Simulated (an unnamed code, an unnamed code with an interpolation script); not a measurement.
# G0W0 band structure of Sr2H6Ru (Fm-3m), part 2 of 2

G0W0 gives levels on a mesh alone; what do the bands of Sr2H6Ru (Fm-3m) look like between the points?

unnamed code; LDA, Wannier functions and G0W0, plane waves, PAW. Known limits of the many-body steps: not at the basis limit; no spin polarisation; d states lean on the start; no spin-orbit coupling.

So far. Step 3 (Wannier functions (H:1s Ru:4d) on 8×8×8): Near the gap the model misses directly solved bands by 4.0 meV r.m.s. and by 37 meV at most in the window tested. This tests the starting bands, not the corrections carried with them. Step 4 (G0W0 at every point of the mesh: 4×4×4 mesh, 457 empty …): The gap on the mesh goes from 2.09 eV to 3.42 eV, a correction of +1.33 eV.

**5. Interpolating the corrections**

A script adds the corrections, carried to the Wannier functions and back, to the LDA levels, along the path and on a 13×13×13 mesh.

* G0W0 gap over the zone: 3.42 eV
* valence top at: Γ
* conduction bottom at: X
* starting gap over the zone: 2.094 eV
* least direct G0W0 gap: 3.462 eV
* G0W0 gap on the mesh: 3.420 eV
* valence width, start: 5.981 eV
* valence width, G0W0: 6.540 eV
* gap by a rigid shift: 3.420 eV

Levels solved directly plus the interpolated quasiparticle correction. Limits: finite bands, cutoff and mesh; no spin polarisation; d states lean on the start; no spin-orbit coupling. Quasiparticle bands along the path, in eV, zero at the valence-band top of each set:

```
    point  band 18  band 19  band 20  band 21  band 22
        Γ    -2.80     0.00     0.00     0.00     5.18
  halfway    -2.46    -0.30    -0.02    -0.02     4.47
        X    -2.11    -0.67    -0.04    -0.04     3.42
  halfway    -2.07    -0.55    -0.05    -0.05     3.50
        U    -1.99    -0.37    -0.09    -0.07     3.69
jump to K    -1.99    -0.37    -0.09    -0.07     3.69
  halfway    -2.25    -0.22    -0.06    -0.04     4.84
        Γ    -2.80     0.00     0.00     0.00     5.18
  halfway    -2.42    -0.17    -0.04    -0.04     5.16
        L    -2.05    -0.34    -0.08    -0.08     5.24
  halfway    -2.01    -0.24    -0.16    -0.06     4.15
        W    -2.10    -0.22    -0.22    -0.03     3.77
  halfway    -2.10    -0.46    -0.09    -0.04     3.57
        X    -2.11    -0.67    -0.04    -0.04     3.42
```

The same for LDA:

```
point  band 18  band 19  band 20  band 21  band 22
    Γ    -2.09     0.00     0.00     0.00     3.71
    X    -1.35    -0.62    -0.06    -0.06     2.09
    U    -1.25    -0.31    -0.08    -0.08     2.40
    K    -1.25    -0.31    -0.08    -0.08     2.40
    Γ    -2.09     0.00     0.00     0.00     3.71
    L    -1.34    -0.32    -0.08    -0.08     3.78
    W    -1.41    -0.18    -0.18    -0.05     2.47
    X    -1.35    -0.62    -0.06    -0.06     2.09
```

Minima of the lowest conduction band, from levels solved directly at the displaced points, plus the interpolated correction; masses are left empty at degenerate points, on flat bands and where the interpolated correction rules the curvature; G0W0 masses are rough. Conduction valleys, by row:

```
point  k (reciprocal lattice)  valleys in the zone  G0W0 level above the valence top (eV)  LDA level above the valence top (eV)  G0W0 principal masses (m_e)  LDA principal masses (m_e)
    X     -0.500 0.000 -0.500                    3                                   3.42                                 2.094            0.623 0.959 0.959           0.547 0.810 0.810
```

Second differences of levels solved directly at the displaced points, plus the interpolated correction, at the quasiparticle band edges; no spin-orbit coupling; left empty where the band is flat or the interpolated correction rules the curvature. Effective masses, by row:

```
 carrier  point  Cartesian direction  band  LDA mass (m_e)  G0W0 mass (m_e)
    hole      Γ                  100    19           2.268            2.216
    hole      Γ                  010    19           2.268            2.216
    hole      Γ                  001    19           2.268            2.216
    hole      Γ                  110    20           9.516            8.495
    hole      Γ                  110    19           2.714            2.499
    hole      Γ                  111    21           12.44             9.99
    hole      Γ                  111    20           12.44             9.99
    hole      Γ                  111    19           2.894            2.603
electron      X                  100    22           0.805            0.954
electron      X                  010    22           0.547            0.625
electron      X                  001    22           0.805            0.954
electron      X                  110    22           0.651            0.754
electron      X                  111    22           0.695             0.81
```

Corrections by starting level (eV, on the run's own energy scale, so only their differences matter):

```
start  correction
-5.98       −0.98
-4.58       −0.98
-4.00       −0.85
-3.78       −0.82
-3.63       −0.79
-2.63       −1.08
-2.09       −1.12
-1.75       −1.13
-1.35       −1.11
-1.34       −1.14
-0.18       −0.46
-0.08       −0.41
-0.06       −0.40
-0.02       −0.41
 0.00       −0.42
 2.09       +0.91
 2.65       +0.90
 3.77       +1.01
```

**6. LDA+SOC bands, for comparison**

Spin-orbit coupling can split or shift the edges; a non-collinear run measures by how much.

This step: DFT, LDA with spin-orbit coupling, plane waves, PAW; PAW set soft_1.

Contents of input.yaml:

```yaml
crystal:
  lattice:
    - [0.0, 3.8, 3.8]
    - [3.8, 0.0, 3.8]
    - [3.8, 3.8, 0.0]
  atoms:
    - { symbol: Sr, position: [0.25, 0.25, 0.25] }
    - { symbol: Sr, position: [0.75, 0.75, 0.75] }
    - { symbol: H, position: [0.777, 0.223, 0.223] }
    - { symbol: H, position: [0.223, 0.777, 0.223] }
    - { symbol: H, position: [0.223, 0.777, 0.777] }
    - { symbol: H, position: [0.777, 0.223, 0.777] }
    - { symbol: H, position: [0.223, 0.223, 0.777] }
    - { symbol: H, position: [0.777, 0.777, 0.223] }
    - { symbol: Ru, position: [0.0, 0.0, 0.0] }
kpoints:
  mp_grid: { grid: [4, 4, 4] }
  band_path:
    path:
      - [[0.0, 0.0, 0.0], [0.5, 0.0, 0.5], [0.625, 0.25, 0.625]]
      - [[0.375, 0.375, 0.75], [0.0, 0.0, 0.0], [0.5, 0.5, 0.5], [0.5, 0.25, 0.75], [0.5, 0.0, 0.5]]
    npoints: 10
hamiltonian:
  xc: lda
  pseudopotentials: { kind: paw_fr, paw: { folder: soft_1 }, xc_functional: pbe }
scf:
  occupations: { method: fermi_dirac, width: 0.02 }
  n_extra_bands: 14
magnetization:
  noncollinear: true
  spin_orbit: true
output:
  eigenvalues: true
```

Command:

```bash
$ dft run input.yaml --threads 8 --pin off --max-ram 18432MiB --backend cpu --events-out ev --progress --plain --runs-dir out
```

Numbers of over 12 decimals in the logs are rounded to 6 here.

The log of the run:

```text
[...]
non-collinear run that drives no moment, with spin-orbit: no starting moment large enough to seed its density (crystal.atoms[].spin), no starting occupations that ask for one, no magnetisation constraint and no magnetic field, so the semilocal B_xc is pinned to zero
Crystal: 9 atoms, lattice volume = 109.744 Å³
Basis set: ecut = 420 eV, 2109 PW (Γ)
Bands: 56, of which v1, the nominal top of the filled ones, is band 42 counted from 1 (41 counted from 0)
Symmetry: 48 space group operations + 48 with time reversal
[...]
k-points: 8 of 64
Projection manifold: j_resolved (fully-relativistic pseudo-atomic orbitals)
[...]
SCF iter   1: F=—  HF=-12756.710521 eV  |F-HF|=—  |Δ(HF+E_count)|=         —  Δρ=1.57e-1  dr2=4.19e1  dr2_m=0.00e0 (ungated)  ethr=3.10e-3  |M|=0.00e0 ∫|m|=0.00e0 μB  |m|>n=0.0e0 m-floor=0.0e0 τ_xc=0.0e0  β_m=0.30  ⟨swp⟩=11.9  Hψ=1405  notcnv=0  defer=16
[...]
SCF iter  10: F=-12749.262620 eV  HF=-12749.262620 eV  |F-HF|=7.73e-8  |Δ(HF+E_count)|=   2.05e-6  Δρ=7.06e-6  dr2=8.91e-8  dr2_m=0.00e0 (ungated)  ethr=2.38e-10  |M|=0.00e0 ∫|m|=0.00e0 μB  |m|>n=0.0e0 m-floor=0.0e0 τ_xc=0.0e0  ⟨swp⟩=14.4  Hψ=1353  notcnv=0
SCF 1 converged in 10 iterations: F = -12749.262620 eV  dr2 = 8.91e-8
[...]
SCF converged after 10 iterations
Magnetization: |M| = 0.0000 μB,  M = (+0.0000, +0.0000, +0.0000) μB
Absolute magnetization: 0.0000 μB (∫|m|)
  site 0: m = (+0.0000, +0.0000, +0.0000) μB, |m| = 0.0000 μB  (R = 1.11 Å)
  site 1: m = (+0.0000, +0.0000, +0.0000) μB, |m| = 0.0000 μB  (R = 1.11 Å)
  site 2: m = (+0.0000, +0.0000, +0.0000) μB, |m| = 0.0000 μB  (R = 0.70 Å)
  site 3: m = (+0.0000, +0.0000, +0.0000) μB, |m| = 0.0000 μB  (R = 0.70 Å)
  site 4: m = (+0.0000, +0.0000, +0.0000) μB, |m| = 0.0000 μB  (R = 0.70 Å)
  site 5: m = (+0.0000, +0.0000, +0.0000) μB, |m| = 0.0000 μB  (R = 0.70 Å)
  site 6: m = (+0.0000, +0.0000, +0.0000) μB, |m| = 0.0000 μB  (R = 0.70 Å)
  site 7: m = (+0.0000, +0.0000, +0.0000) μB, |m| = 0.0000 μB  (R = 0.70 Å)
  site 8: m = (+0.0000, +0.0000, +0.0000) μB, |m| = 0.0000 μB  (R = 0.70 Å)
Free energy (F): -12749.262620 eV
[...]
Internal energy: -12749.262620 eV  (E = F + TS)
E sigma→0 (E₀):  -12749.262620 eV
Fermi energy:    7.450631 eV
[...]
--- Band table (eV; the first three rows and the last of 8) ---
  k-point 0: bands = [... 38 lower, 6.3211, 6.3211, 6.4373, 6.4373, 10.0807, 10.0807, 10.0807, 10.0807, ... 10 higher]
  k-point 1: bands = [... 38 lower, 6.2849, 6.2849, 6.3854, 6.3854, 10.0535, 10.0535, 10.0605, 10.0605, ... 10 higher]
  k-point 2: bands = [... 38 lower, 6.2335, 6.2335, 6.3378, 6.3378, 10.1366, 10.1366, 10.1444, 10.1444, ... 10 higher]
  k-point 7: bands = [... 38 lower, 6.1775, 6.1775, 6.3561, 6.3561, 8.8412, 8.8412, 10.2898, 10.2898, ... 10 higher]
```

Wall time 3.3 s (8 threads of AMD EPYC 9B45 (Zen 5), shared host); peak memory 1.1 GiB; 22 s of CPU time.

This step gave:

| Item | Value |
| --- | --- |
| filled bands | 42 |
| gap | 2.026 eV |
| valence top at | Γ |
| conduction bottom at | X |
| least direct gap | 2.099 eV |

The gap stands −0.07 eV against LDA.

The electronic bands at the labelled points (eV, zero at the top of the highest nominally filled band):

```
    point  band 39  band 40  band 41  band 42  band 43  band 44  band 45  band 46
        Γ    -0.12    -0.12     0.00     0.00     3.64     3.64     3.64     3.64
  halfway    -0.15    -0.15    -0.04    -0.04     3.03     3.03     3.50     3.50
        X    -0.20    -0.20    -0.07    -0.07     2.03     2.03     3.30     3.30
  halfway    -0.20    -0.20    -0.07    -0.07     2.12     2.12     3.41     3.41
        U    -0.22    -0.22    -0.09    -0.09     2.33     2.33     3.71     3.71
jump to K    -0.22    -0.22    -0.09    -0.09     2.33     2.33     3.71     3.71
  halfway    -0.17    -0.17    -0.06    -0.06     3.37     3.37     3.60     3.60
        Γ    -0.12    -0.12     0.00     0.00     3.64     3.64     3.64     3.64
  halfway    -0.15    -0.15    -0.05    -0.05     3.62     3.62     3.62     3.62
        L    -0.20    -0.20    -0.10    -0.10     3.70     3.70     3.71     3.71
  halfway    -0.23    -0.23    -0.10    -0.10     2.75     2.75     3.77     3.77
        W    -0.26    -0.26    -0.08    -0.08     2.40     2.40     3.85     3.85
  halfway    -0.21    -0.21    -0.08    -0.08     2.20     2.20     3.50     3.50
        X    -0.20    -0.20    -0.07    -0.07     2.03     2.03     3.30     3.30
```

**7. What came out**

- LDA gap: 2.09 eV
- G0W0 gap over the zone: 3.42 eV, indirect
- least direct G0W0 gap, in the model: 3.46 eV
- with the spin-orbit change: 3.35 eV
- GW settings: 4×4×4 mesh, 457 empty bands, screening to 150 eV, PAW set soft_1 files
- known limits: not at the basis limit; no spin polarisation; d states lean on the start; no spin-orbit coupling

**Reading.** The Wannier model follows the LDA bands to 4 meV r.m.s. near the gap. The G0W0 gap over the zone is 3.42 eV, indirect, from Γ to X; on the mesh alone it is 3.42 eV, nearly the same. The valence width in the model goes from 5.98 eV to 6.54 eV. At the band edge the lightest electron mass is 0.55 m_e at the start and 0.62 m_e in G0W0; the G0W0 masses rest on corrections from the 4×4×4 mesh alone and are rough. LDA+SOC gives a gap of 2.03 eV on the same path, a spin-orbit change of −0.07 eV that would bring the G0W0 gap to 3.35 eV. Bands and cutoff are finite, so the gap is not at the basis limit. The miss can reach some tenths of an eV and take either sign; the mesh is an error of its own. Above the frozen window of the model the interpolated levels need not meet the computed ones, even at points of the mesh. The runs have no spin polarisation. For a closed low-spin shell that is the natural state; where a d or f shell is open it is a constraint, and the gap is then not the crystal's own. With d states at the gap, one-shot GW leans hard on its start.

[Paths, hosts, dates, memory and timing lines, banners, echoed tables and standing remarks are left out of the program output.]

[Logs are printed without paths, hosts, clocks, repeated set-up lines and the standing remarks that a program may print on its own settings, such as how far it seeks lower states.]

[Runs of the session that timed out or met a known fault of the program may be left out.]

[Hosts, paths, dates, database ids (printed as entryN), source tags and the programs' standing remarks are cut or masked in the printed files.]
